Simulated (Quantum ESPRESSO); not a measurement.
# MnAs: parallel and opposed starts, part 2 of 2

Aim: find out which collinear order of MnAs costs least.

Quantum ESPRESSO 7.5; LDA; plane waves with GBRV 1.5 LDA potentials, no spin-orbit coupling.

So far, largest spin moment in the atom's sphere (μB): step 2 (start 1: ferro ++) 2.95; step 3 (antiferromagnetic, Kohn–Sham states 28, start moments [3.5 …) 2.80.

The database entry behind the starting cell differs from later determinations by our own check (0.1 to 0.3 % short, probably kX units), so it need not match the best structure at ambient conditions.

## (4) Run 3 (antiferro q=(0,0,1/2) +−+−)

This order needs a doubled cell of 8 atoms. The wavevector q is in fractions of the reciprocal vectors of the crystal's primitive cell, as the cells of these inputs are built from it; moments change sign between cells as cos(2π q·R).

Input file pw.in:

```
&CONTROL
  calculation = 'scf'
  prefix = 'pwscf'
  outdir = './tmp'
  pseudo_dir = './pseudo'
  disk_io = 'nowf'
/
&SYSTEM
  ibrav = 0
  nat = 8
  ntyp = 3
  ecutwfc = 40
  ecutrho = 280
  nbnd = 52
  occupations = 'smearing'
  smearing = 'fd'
  degauss = 0.00734986
  nspin = 2
  starting_magnetization(1) = 0.2333
  starting_magnetization(2) = -0.2333
  starting_magnetization(3) = 0
/
&ELECTRONS
  conv_thr = 1.6d-08
  electron_maxstep = 150
  mixing_beta = 0.3
/
ATOMIC_SPECIES
Mn1    54.9380 mn_lda_v1.5.uspp.F.UPF
Mn2    54.9380 mn_lda_v1.5.uspp.F.UPF
As     74.9216 as_lda_v1.uspp.F.UPF
CELL_PARAMETERS angstrom
   3.7100000000    0.0000000000    0.0000000000
  -1.8550000000    3.2129542480    0.0000000000
   0.0000000000    0.0000000000   11.3820000000
ATOMIC_POSITIONS crystal
Mn1     0.0000000000    0.0000000000    0.0000000000
Mn2     0.0000000000    0.0000000000    0.5000000000
Mn1     0.0000000000    0.0000000000    0.2500000000
Mn2     0.0000000000    0.0000000000    0.7500000000
As      0.3333333333    0.6666666667    0.1250000000
As      0.3333333333    0.6666666667    0.6250000000
As      0.6666666667    0.3333333333    0.3750000000
As      0.6666666667    0.3333333333    0.8750000000
K_POINTS automatic
8 8 4 0 0 0
```

On the command line:

```
OMP_NUM_THREADS=1 mpirun -n 4 pw.x -nk 4 -in pw.in > pw.out
```

Log:

```text
     [... lines left out ...]
Program PWSCF v.7.5 starts
     [... lines left out ...]
     number of atoms/cell      =            8
     [... lines left out ...]
     number of electrons       =        80.00
     number of Kohn-Sham states=           52
     kinetic-energy cutoff     =      40.0000  Ry
     charge density cutoff     =     280.0000  Ry
     scf convergence threshold =      1.6E-08
     [... lines left out ...]
     12 Sym. Ops. (no inversion) found ( 6 have fractional translation)
     [... lines left out ...]
     number of k points=    30  Fermi-Dirac smearing, width (Ry)=  0.0073
     [... lines left out ...]
     iteration # 15     ecut=    40.00 Ry     beta= 0.30
     [... lines left out ...]
     Magnetic moment per site  (integrated on atomic sphere of radius R)
     atom   1 (R=0.286)  charge= 13.3811  magn=  2.8789
     atom   2 (R=0.286)  charge= 13.3811  magn= -2.8789
     atom   3 (R=0.286)  charge= 13.3811  magn=  2.8789
     atom   4 (R=0.286)  charge= 13.3811  magn= -2.8789
     atom   5 (R=0.286)  charge=  2.9887  magn= -0.0984
     atom   6 (R=0.286)  charge=  2.9887  magn=  0.0984
     atom   7 (R=0.286)  charge=  3.0003  magn= -0.0000
     atom   8 (R=0.286)  charge=  3.0003  magn= -0.0000
     [... lines left out ...]
     the Fermi energy is    10.7603 ev
!    total energy              =   -1004.01708110 Ry
     estimated scf accuracy    <          5.0E-09 Ry
     smearing contrib. (-TS)   =      -0.01362891 Ry
     [... lines left out ...]
     total magnetization       =     0.00 Bohr mag/cell
     absolute magnetization    =    12.66 Bohr mag/cell
     convergence has been achieved in  15 iterations
```

The job ended after 59 s (4 MPI ranks of AMD EPYC 9R14 (Zen 4), shared host; peak memory 0.84 GiB; 3.9 min of CPU time).

Spin moment in the atom's sphere by atom:

| atom | spin moment in the atom's sphere (μB) |
| --- | --- |
| Mn1 | 2.88 |
| Mn2 | -2.88 |
| Mn3 | 2.88 |
| Mn4 | -2.88 |
| As5 | -0.10 |
| As6 | 0.10 |
| As7 | 0.00 |
| As8 | 0.00 |

Numbers from this step:

```yaml
smearing_term_ts: 0.1854 eV
magnetization: 0 μB
absolute_magnetization: 12.66 μB
final_state: antiferromagnetic
```

## (5) Run 4, typed as no spin polarisation

Input file pw.in:

```
&CONTROL
  calculation = 'scf'
  prefix = 'pwscf'
  outdir = './tmp'
  pseudo_dir = './pseudo'
  disk_io = 'nowf'
/
&SYSTEM
  ibrav = 0
  nat = 4
  ntyp = 2
  ecutwfc = 40
  ecutrho = 280
  nbnd = 28
  occupations = 'smearing'
  smearing = 'fd'
  degauss = 0.00734986
/
&ELECTRONS
  conv_thr = 8d-09
  electron_maxstep = 150
  mixing_beta = 0.3
/
ATOMIC_SPECIES
Mn     54.9380 mn_lda_v1.5.uspp.F.UPF
As     74.9216 as_lda_v1.uspp.F.UPF
CELL_PARAMETERS angstrom
   3.7100000000    0.0000000000    0.0000000000
  -1.8550000000    3.2129542480    0.0000000000
   0.0000000000    0.0000000000    5.6910000000
ATOMIC_POSITIONS crystal
Mn      0.0000000000    0.0000000000    0.0000000000
Mn      0.0000000000    0.0000000000    0.5000000000
As      0.3333333333    0.6666666667    0.2500000000
As      0.6666666667    0.3333333333    0.7500000000
K_POINTS automatic
8 8 8 0 0 0
```

Log:

```text
     [... lines left out ...]
Program PWSCF v.7.5 starts
     [... lines left out ...]
     number of atoms/cell      =            4
     [... lines left out ...]
     number of electrons       =        40.00
     number of Kohn-Sham states=           28
     kinetic-energy cutoff     =      40.0000  Ry
     charge density cutoff     =     280.0000  Ry
     scf convergence threshold =      8.0E-09
     [... lines left out ...]
     24 Sym. Ops., with inversion, found (12 have fractional translation)
     [... lines left out ...]
     number of k points=    50  Fermi-Dirac smearing, width (Ry)=  0.0073
     [... lines left out ...]
     iteration # 13     ecut=    40.00 Ry     beta= 0.30
     [... lines left out ...]
     the Fermi energy is    10.4140 ev
!    total energy              =    -501.92957312 Ry
     estimated scf accuracy    <          7.7E-09 Ry
     smearing contrib. (-TS)   =      -0.02317949 Ry
     [... lines left out ...]
     convergence has been achieved in  13 iterations
```

Wall time 12 s (4 MPI ranks); peak memory 0.43 GiB.

Read from the output:

* smearing term TS: 0.3154 eV
* final state: non-magnetic (no spin polarisation)

## (6) The states side by side

An order is kept where moments of 0.15 μB or more survive with the typed signs; meshes match where a doubled cell samples the same k points as the first cell.

Orders:

| start | final state | typed order kept | energy over the lowest (meV a seeded atom) | largest site moment (μB) | net moment (μB a cell of the first run) | mesh matched | CPU time (s) |
| --- | --- | --- | --- | --- | --- | --- | --- |
| ferro ++ | ferromagnetic | yes | 0 | 2.946 | 5.901 | yes | 75.74 |
| antiferro +- | antiferromagnetic | yes | 57.29 | 2.796 | 0 | yes | 92.4 |
| antiferro q=(0,0,1/2) +-+- | antiferromagnetic | yes | 14.62 | 2.879 | 0 | yes | 234.6 |
| no spin polarisation | non-magnetic | - | 551.8 | 0 | 0 | yes | 45.38 |

## (7) Couplings from the energies

E = −Σ J e·e over ordered pairs of unit vectors, so each pair counts twice. As many shells are taken as there are differences of energy, so the couplings are solved for and no residual tests the model; further shells are folded in, and shells whose pairs keep their relative signs in all orders cancel and are not probed. Couplings from the energies:

| pair | distance (Å) | neighbours an atom | J (meV) |
| --- | --- | --- | --- |
| Mn-Mn | 2.845 | 2 | 14.32 |
| Mn-Mn | 5.691 | 2 | -3.506 |

## (8) Outcome

```json
{"lowest state found": "ferromagnetic (from ferro ++)", "largest site moment": "2.95 μB", "next state with moments": "antiferromagnetic, 14.6 meV a seeded atom higher", "state without moments": "552 meV a seeded atom higher", "J of the weightiest shell (Mn-Mn, 2.85 Å; E = −Σ J e·e, ordered pairs)": "14.3 meV"}
```

**Reading.** Forming the moments gains more than four times the spread of the orders, as local moments do. The smearing terms TS of the orders run from 46 to 65 meV a seeded atom, so the differences would change at a smaller width: an order with a larger TS is lowered more by the smearing. The largest moment changes by 5.1 % between the kept orders, a modest change. This is the lowest of 4 collinear or spinless starts, no proof of the ground state. Energies are free energies at an electronic temperature of 1160 K, which lowers moments and differences where the moments are itinerant.

[Logs and program files are shortened in this print: banners, set-up blocks, solver, clock and traceback lines can be left out without a mark of their own.]

[Logs are printed without paths, hosts, clocks, repeated set-up lines and the standing remarks that a program may print on its own settings, such as how far it seeks lower states.]

[Hosts, paths, dates, database ids (printed as entryN), source tags and the programs' standing remarks are cut or masked in the printed files.]

[Where a cell is said to come from a database of computed structures, the database is the Materials Project.]
